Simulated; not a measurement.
# Charge state 0 of Se_Br in CsCaBr3 (Pm-3m), part 2 of 3

How does the lattice of CsCaBr3 (Pm-3m) respond to Se_Br at charge 0, and which states lie at the filling edge? The model is a cell of 40 host atoms with 1 Br taken out and 1 Se put in.

Plane-wave PAW DFT, PBEsol; relaxation and single points of a defect supercell.

So far: Set-up; Relaxing the atoms, PBEsol.

**3. Single point on the relaxed structure**

Level of this step: plane-wave PAW DFT, PBEsol; single point of a neutral defect supercell on the structure relaxed with PBEsol.

Defect states can disperse in a cell of this size, so the energy is taken again at a 2×2×2 shifted mesh, on the relaxed structure. This run also reports how far each state near the gap is spread, and the spin density at the nuclei.

The sampling is now a 2×2×2 shifted mesh.

Contents of q0_M1.point/input.yaml:

```yaml
crystal:
  checkpoint: "../q0_M1.relax.run"
  host: checkpoint
basis:
  ecutwfc: 420
  xc_grid: 2
hamiltonian:
  xc: pbesol
kpoints:
  mp_grid: { grid: [2, 2, 2], shift: [0.5, 0.5, 0.5] }
magnetization:
  spin_polarized: true
  initial_magnetization: 1
  spin_locking: { lock_magnetization: hard }
scf:
  occupations: { method: fermi_dirac, width: 0.01 }
  max_iter: 100
output:
  forces: true
  eigenvalues: true
  charged_corrections:
    epsilon: 3.15
    static_epsilon: 14.79
    defect_position: [0.25, 0.5, 0.25]
  eigenstates: { localisation: true }
  populations: true
  efg: {}
  band_densities: [{ bands: [v1, v1] }, { bands: [c1, c1] }]
  write_density: true
  write_potential: true
  volumetric_format: npy
checkpoint:
  read: "../q0_M1.relax.run"
  write: "../q0_M1.point.run"
  compress: false
  write_wavefunctions: false
  write_every: 100000
```

The run is started by

```sh
dft run input.yaml --threads 4 --pin off --max-ram 6594MiB --backend cpu --events-out ev --progress --plain --runs-dir out
```

Numbers of over 12 decimals in the logs are rounded to 6 here.

Output:

```text
[...]
crystal.checkpoint: the structure is that of <dir>, a `relax` run, at its step 5: its result, under pbesol at a charge of 0 e; 40 atoms read, 0 with a starting moment; crystal.structure_sha256 for this input is
Cs: output.efg is read without spin–orbit coupling, which moves field gradients at and beside such atoms by some per cent and up to a factor of two; PAW files take it under magnetization.noncollinear and magnetization.spin_orbit
[...]
Crystal: 40 atoms, lattice volume = 1433.530 Å³
Basis set: ecut = 420 eV, 28113 PW (Γ), exchange–correlation on 160×160×160 points (8 copies of the dense FFT grid, shifted against one another)
Bands: 205, of which v1, the nominal top of the filled ones, is band 165 counted from 1 (164 counted from 0)
Symmetry: 1 space group operations
[...]
k-points: 4 of 8 (time reversal used)
[...]
Starting moments: Σ|m| = 1 μB on 40 of 40 sites; this step starts from the density that it was given
[...]
SCF iter   6: F=-127476.097705 eV  HF=-127476.097705 eV  |F-HF|=1.25e-8  |Δ(HF+E_count)|=   8.27e-8  Δρ=7.65e-7 (↑6.82e-7 ↓7.65e-7)  dr2=3.13e-8  dr2_m=5.07e-10  M=1.000 μB ∫|m|=1.100 μB  ethr=3.04e-11  ⟨swp⟩=13.5  Hψ=13133  notcnv=0
SCF 1 converged in 6 iterations: F = -127476.097705 eV  dr2 = 3.13e-8
[...]
SCF converged after 6 iterations
Stability checked in part: among states of this total moment the steps that led to this state did not find it unstable. No probe was made; neither looks for a lower state of another moment (fixed_total_moment; see scf.lower_state_search)
Magnetization: 1.0000 μB (165.0000 up, 164.0000 down)
Absolute magnetization: 1.0749 μB (∫|ρ↑−ρ↓|, with the PAW one-centre terms)
[...]
Per-site moments (μB) at R_I (Å): [(9.63741208835017e-5, 1.608437), (-0.00264841, 1.160083), (-0.000135976, 1.160619), [... 37 left out ...]
Free energy (F): -127476.097705 eV
[...]
Internal energy: -127476.097704 eV  (E = F + TS)
E sigma→0 (E₀):  -127476.097704 eV
Entropy (-TS):   -0.000001 eV (-0.000 meV/atom)
Fermi energy:    3.429283 (↑ 5.192165, ↓ 3.429283) eV
[...]
--- Forces (eV/Å), atoms counted from 1 ---
  atom   1  Cs    -0.00642671    -0.00368689     0.00144185
  atom   2  Ca     0.00204261     0.00173294     0.01103851
  [... 2 atoms left out ...]
  atom   5  Br    -0.00303176     0.00209061     0.00107442
  [... 4 atoms left out ...]
  atom  10  Br     0.00182904     0.00076956     0.00416571
  atom  11  Cs    -0.00054570     0.00006654     0.00202609
  atom  12  Ca    -0.00060774     0.00574161    -0.00417605
  atom  13  Se    -0.00632044    -0.00640370    -0.00982468
  [... 1 atom left out ...]
  atom  15  Br     0.00047067    -0.00637297     0.00508502
  atom  16  Cs     0.00546054     0.00397761    -0.00423582
  [... 3 atoms left out ...]
  atom  20  Br     0.00201324    -0.00204668    -0.01312299
  [... 15 atoms left out ...]
  atom  36  Cs     0.00158421    -0.00179185     0.00554721
  [... 4 atoms left out ...]
  max |Σ_I F_I| component: 4.00e-6 eV/Å
--- PAW observables at the nuclei: V_zz in 10²¹ V/m², potentials from the cell's mean, atoms counted from 1 ---
  [... 2 lines on atoms farther from the defect left out ...]
  atom   2  Ca V_zz =    -1.026965   η = 0.0636   by run symmetry: allowed
            electrostatic potential = -2211.900285 V   contact ρ = 41138.461462 e/Å³   contact ρ_s (e/Å³): all electrons -0.060766, valence -0.063445
  [... 4 lines on atoms farther from the defect left out ...]
  atom   5  Br V_zz =    +8.332626   η = 0.4519   by run symmetry: allowed
[...]
atom  10  Br V_zz =    +8.330262   η = 0.4477   by run symmetry: allowed
[...]
atom  11  Cs V_zz =    +0.195594   η = 0.7721   by run symmetry: allowed
[...]
atom  12  Ca V_zz =    -1.038745   η = 0.0343   by run symmetry: allowed
[...]
atom  13  Se V_zz =   +62.623394   η = 0.0569   by run symmetry: allowed
[...]
atom  15  Br V_zz =    +8.338817   η = 0.4399   by run symmetry: allowed
[...]
atom  16  Cs V_zz =    +0.215795   η = 0.6559   by run symmetry: allowed
[...]
atom  20  Br V_zz =    +8.262550   η = 0.4567   by run symmetry: allowed
[...]
atom  36  Cs V_zz =    -0.261316   η = 0.2034   by run symmetry: allowed
[...]
--- Band table (eV; the first three rows and the last of 8) ---
[...]
[... further k-points left out ...]
--- Löwdin populations: 40 sites ---
  site symbol       q [e]    m [muB]
     0     Cs      8.2833     0.0001
     1     Ca      8.4249    -0.0019
  [... 2 atoms left out ...]
     4     Br      7.6355     0.0294
  [... 4 atoms left out ...]
     9     Br      7.6354     0.0300
    10     Cs      8.2850     0.0011
    11     Ca      8.4249    -0.0018
    12     Se     16.7233     0.8721
  [... 1 atom left out ...]
    14     Br      7.6364     0.0286
    15     Cs      8.2848     0.0016
  [... 3 atoms left out ...]
    19     Br      7.6351     0.0301
  [... 15 atoms left out ...]
    35     Cs      8.2848     0.0013
  [... 4 atoms left out ...]
  spilling = 0.007981 (of n_electrons = 329.000000)
--- Band densities, each state counted as filled ---
  window                                       electrons  max residual (eV)  cut levels
  bands: [v1, v1]                    1.000000 + 1.000000             8.4e-5           0
  bands: [c1, c1]                    1.000000 + 1.000000             3.7e-4           0
```

Elapsed: 2.6 min, on 4 threads of Arm Neoverse V2, shared host; peak memory 5.6 GiB; 9.5 min of CPU time.

In the SCF lines HF is the Harris–Foulkes energy and dr2 the Hartree energy of the density residual, in eV; the loop may stop once dr2 is under the threshold and the program's other checks hold. Hψ counts applications of the Hamiltonian.

Under PBEsol at a 2×2×2 shifted mesh the largest force component on this structure is 0.02 eV/Å.

From eigenstates.tsv, first k-point; energies on the run's zero. The participation number counts the atoms that a state is spread over, of 40; bands count from 0.

| spin | band | energy (eV) | occupation | participation | largest share on | share |
| --- | --- | --- | --- | --- | --- | --- |
| down | 158 | 2.299 | 1.00 | 11.2 | Br25 | 0.11 |
| down | 159 | 2.324 | 1.00 | 20.4 | Br39 | 0.08 |
| down | 160 | 2.338 | 1.00 | 18.4 | Br34 | 0.07 |
| down | 161 | 2.360 | 1.00 | 15.9 | Br29 | 0.09 |
| down | 162 | 2.768 | 1.00 | 2.8 | Se13 | 0.59 |
| down | 163 | 3.298 | 1.00 | 1.7 | Se13 | 0.77 |
| down | 164 | 3.561 | 0.00 | 1.7 | Se13 | 0.77 |
| down | 165 | 7.343 | 0.00 | 28.3 | Ca37 | 0.07 |
| down | 166 | 7.416 | 0.00 | 18.1 | Ca27 | 0.11 |
| down | 167 | 7.428 | 0.00 | 19.8 | Ca37 | 0.10 |
| down | 168 | 7.537 | 0.00 | 20.0 | Ca27 | 0.08 |
| up | 159 | 2.320 | 1.00 | 20.8 | Br39 | 0.07 |
| up | 160 | 2.334 | 1.00 | 18.8 | Br34 | 0.07 |
| up | 161 | 2.357 | 1.00 | 15.1 | Br29 | 0.09 |
| up | 162 | 2.541 | 1.00 | 3.5 | Se13 | 0.50 |
| up | 163 | 2.583 | 1.00 | 3.3 | Se13 | 0.52 |
| up | 164 | 3.047 | 1.00 | 1.8 | Se13 | 0.74 |
| up | 165 | 7.338 | 0.00 | 28.9 | Ca37 | 0.07 |
| up | 166 | 7.412 | 0.00 | 19.2 | Ca27 | 0.10 |
| up | 167 | 7.425 | 0.00 | 19.6 | Ca37 | 0.10 |
| up | 168 | 7.530 | 0.00 | 20.2 | Ca7 | 0.08 |
| up | 169 | 7.545 | 0.00 | 21.0 | Ca37 | 0.09 |

Under PBEsol at the first k-point of a 2×2×2 shifted mesh, the highest filled state is spin down, spread over 2 of 40 atoms, and the lowest empty one, 0.26 eV above it, is spin down, spread over 2 of 40 atoms.

Löwdin populations of the atoms near the centre, and their excess over far atoms of the same element, which can also hold differences between inequivalent host sites (the log counts sites from 0):

| atom | distance from the centre (Å) | electrons | excess |
| --- | --- | --- | --- |
| Se13 | 0.03 | 16.723 | - |
| Ca2 | 2.82 | 8.425 | -0.002 |
| Ca12 | 2.83 | 8.425 | -0.002 |
| Br5 | 3.84 | 7.636 | -0.018 |
| Br15 | 3.87 | 7.636 | -0.018 |
| Br10 | 3.87 | 7.635 | -0.018 |
| Br20 | 3.88 | 7.635 | -0.019 |
| Cs36 | 3.95 | 8.285 | 0.001 |

The largest moments in the atoms' spheres: Se13 0.55, Br20 0.03, Br10 0.03, Br5 0.03, Br15 0.03, Br8 0.00 μB.

Isotropic hyperfine couplings from the contact spin densities (Fermi contact term with core polarisation, no dipolar part), the largest:

| atom | isotope | distance from the centre (Å) | contact spin density (e/Å³) | A (MHz) |
| --- | --- | --- | --- | --- |
| Se13 | 77Se | 0.03 | -0.746 | -94.7 |
| Br5 | 79Br | 3.84 | 0.160 | 26.6 |
| Br20 | 79Br | 3.88 | 0.159 | 26.5 |
| Br10 | 79Br | 3.87 | 0.156 | 25.9 |
| Br15 | 79Br | 3.87 | 0.149 | 24.9 |
| Cs16 | 133Cs | 4.02 | 0.0406 | 3.5 |
| Br8 | 79Br | 7.96 | 0.0207 | 3.4 |
| Cs36 | 133Cs | 3.95 | 0.0366 | 3.2 |
| Cs31 | 133Cs | 4.03 | 0.0317 | 2.8 |
| Ca12 | 43Ca | 2.83 | -0.0610 | 2.7 |

Spin density in the bc plane at fractional x = 0.250, through the centre, with atoms of Ca and Br and Se within 0.45 Å of it.

Ten even steps from '0' (-0.09 e/Å³) to '9' (0.25 e/Å³), each cell a mean:
```
22222223222222222222222223222222
22222222222222222222222222222222
22222222222222222222222222222222
22222222222222222222222222222222
22222222222222222222222222222222
22222222222222222222222222222222
22222222222222222222222222222222
22222222222222222222222222222222
22222222222222222222222222222222
22222222222222222222222222222222
22222222222222222222222222222222
22222222222222222222222222222222
22222222223222222222223222222222
22222222222222222222222222222222
22222222222222344332222222222222
22222222222223577643222222222222
22222222222223689743222222222222
22222222222222310332222222222222
22222222222223454532222222222222
22222222222223699843222222222222
22222222222223455433222222222222
22222222222222333322222222222222
22222222222222222222222222222222
22222222223222222222223222222222
```
Columns run along b (11.3 Å), rows up along c (11.3 Å). Atoms in or near the plane, at fractional coordinates: Ca at (0.25, 0.25), Br at (0.00, 0.25), Br at (0.27, 0.00), Ca at (0.25, 0.75), Br at (0.00, 0.75), Br at (0.26, 0.50), Ca at (0.75, 0.25), Se at (0.50, 0.25), Br at (0.74, 0.00), Ca at (0.75, 0.75), Br at (0.50, 0.75), Br at (0.74, 0.50).

Valence density in the bc plane at fractional x = 0.250, through the centre, with atoms of Ca and Br and Se within 0.45 Å of it. It is the smooth field of the valence electrons, not physical close to the nuclei.

Ten steps, logarithmic in the rise over the least value, from '_' (0 e/Å³) to '@' (28 e/Å³), each cell a mean:
```
__________..::--::----::..______________..::--::----::..________
____________..::----::..__________________..::----::..__________
______________........______________________........____________
::....________......________..::::....________......________..::
----::..__..::==++==::____..::------::..__..::====--..____..::--
..----::....==******--....::--::..----::..::==****++--....::--::
::----......==++**++--....::----::----......==****++--....::----
--::::..____..----::..____..::----::::..____..----::..____..::::
....__________......__________......__________....____________..
____________....::::..____________________....::::....__________
__________..::------::..________________..::--------::__________
__________..----..::--::..______________..::--..::--::..________
__________..----::----::..______________..::--::::--::..________
__________..::::----::..__________________..::----::..__________
______________........______________________........____________
::....________......________..........________......________....
----::..__..--==++==::__....--++**==::..__..::==++==::__....::--
..----::..::==****++--....::++%%@@##--::..::==****++--....::--::
::----......==++**++--....::==##%%**--......==****++--....::----
--::::..____..----::..____..::::--::....____..----::..____..::--
....__________......__________....____________....____________..
____________....::::....__________________....::::....__________
__________..::--------..________________..::--------::__________
__________..----..::--::..______________..----..::--::..________
```
Columns run along b (11.3 Å), rows up along c (11.3 Å). Atoms in or near the plane, at fractional coordinates: Ca at (0.25, 0.25), Br at (0.00, 0.25), Br at (0.27, 0.00), Ca at (0.25, 0.75), Br at (0.00, 0.75), Br at (0.26, 0.50), Ca at (0.75, 0.25), Se at (0.50, 0.25), Br at (0.74, 0.00), Ca at (0.75, 0.75), Br at (0.50, 0.75), Br at (0.74, 0.50).

Electrostatic potential energy in the bc plane at fractional x = 0.250, through the centre, with atoms of Ca and Br and Se within 0.45 Å of it. With pseudopotentials it is smooth inside the atoms' cores, unlike the true potential.

Ten even steps from '_' (-70 eV) to '@' (9 eV), each cell a mean:
```
@@@@@@@@@@@@##::____==%%@@@@@@@@@@@@@@@@@@##::____==%%@@@@@@@@@@
@@@@@@@@@@@@@@##****%%@@@@@@@@@@@@@@@@@@@@@@##****%%@@@@@@@@@@@@
@@@@@@@@@@@@@@@@@@@@@@@@@@@@@@@@@@@@@@@@@@@@@@@@@@@@@@@@@@@@@@@@
%%@@@@@@@@@@@@%%%%%%@@@@@@@@@@@@%%@@@@@@@@@@@@%%%%%%@@@@@@@@@@@@
::++%%@@@@%%##++==++##@@@@@@##==--++%%@@@@%%##++==**%%@@@@@@##--
____++@@@@%%++..__::**%%@@%%--______++@@@@%%==..__::**%%@@%%--__
__::**@@@@%%++::..--**%%@@%%==____..**@@@@%%++::..--##%%@@%%==__
**##@@@@@@@@%%##**##%%@@@@@@%%**++##@@@@@@@@%%****##%%@@@@@@%%**
@@@@@@@@@@@@@@@@@@@@@@@@@@@@@@@@@@@@@@@@@@@@@@@@@@@@@@@@@@@@@@@@
@@@@@@@@@@@@@@@@%%%%@@@@@@@@@@@@@@@@@@@@@@@@@@%%%%@@@@@@@@@@@@@@
@@@@@@@@@@@@%%++----##@@@@@@@@@@@@@@@@@@@@%%++----**@@@@@@@@@@@@
@@@@@@@@@@@@++..____--%%@@@@@@@@@@@@@@@@@@**..____::##@@@@@@@@@@
@@@@@@@@@@@@**::____==%%@@@@@@@@@@@@@@@@@@##::____--%%@@@@@@@@@@
@@@@@@@@@@@@@@##++**%%@@@@@@@@@@@@@@@@@@@@@@##++**%%@@@@@@@@@@@@
@@@@@@@@@@@@@@@@@@@@@@@@@@@@@@@@@@@@@@@@@@@@@@@@@@@@@@@@@@@@@@@@
@@@@@@@@@@@@@@%%%%%%@@@@@@@@@@%%%%%%@@@@@@@@@@%%%%%%@@@@@@@@@@@@
::++%%@@@@%%##++==++%%@@@@@@########%%@@@@%%##++==++##@@@@@@##--
____++@@@@%%==..__::**%%@@%%##%%%%####%%@@%%++..__::**%%@@%%--__
__..**@@@@%%++::..--##%%@@%%####%%####@@@@%%++::..--**%%@@%%==__
**##@@@@@@@@%%##**##%%@@@@@@%%######%%@@@@@@%%****##%%@@@@@@%%**
@@@@@@@@@@@@@@@@@@@@@@@@@@@@@@@@@@@@@@@@@@@@@@@@@@@@@@@@@@@@@@@@
@@@@@@@@@@@@@@@@%%%%@@@@@@@@@@@@@@@@@@@@@@@@@@%%%%@@@@@@@@@@@@@@
@@@@@@@@@@@@%%++::--**@@@@@@@@@@@@@@@@@@@@%%++::--**@@@@@@@@@@@@
@@@@@@@@@@@@**..____::%%@@@@@@@@@@@@@@@@@@**..____::%%@@@@@@@@@@
```
Columns run along b (11.3 Å; values clipped at the 3rd and 97th percentile), rows up along c (11.3 Å). Atoms in or near the plane, at fractional coordinates: Ca at (0.25, 0.25), Br at (0.00, 0.25), Br at (0.27, 0.00), Ca at (0.25, 0.75), Br at (0.00, 0.75), Br at (0.26, 0.50), Ca at (0.75, 0.25), Se at (0.50, 0.25), Br at (0.74, 0.00), Ca at (0.75, 0.75), Br at (0.50, 0.75), Br at (0.74, 0.50).

(Part 2 of 3 ends here.)

[Logs are printed without paths, hosts, clocks, repeated set-up lines and the standing remarks that a program may print on its own settings, such as how far it seeks lower states.]

[Hosts, paths, dates, database ids (printed as entryN), source tags and the programs' standing remarks are cut or masked in the printed files.]

[A defect's name tells the site on which it was built; relaxed atoms can leave that site.]

[For some hosts the program warned that the k-mesh of the response run may be too coarse for force constants and the static dielectric constant; such warnings are not shown here.]
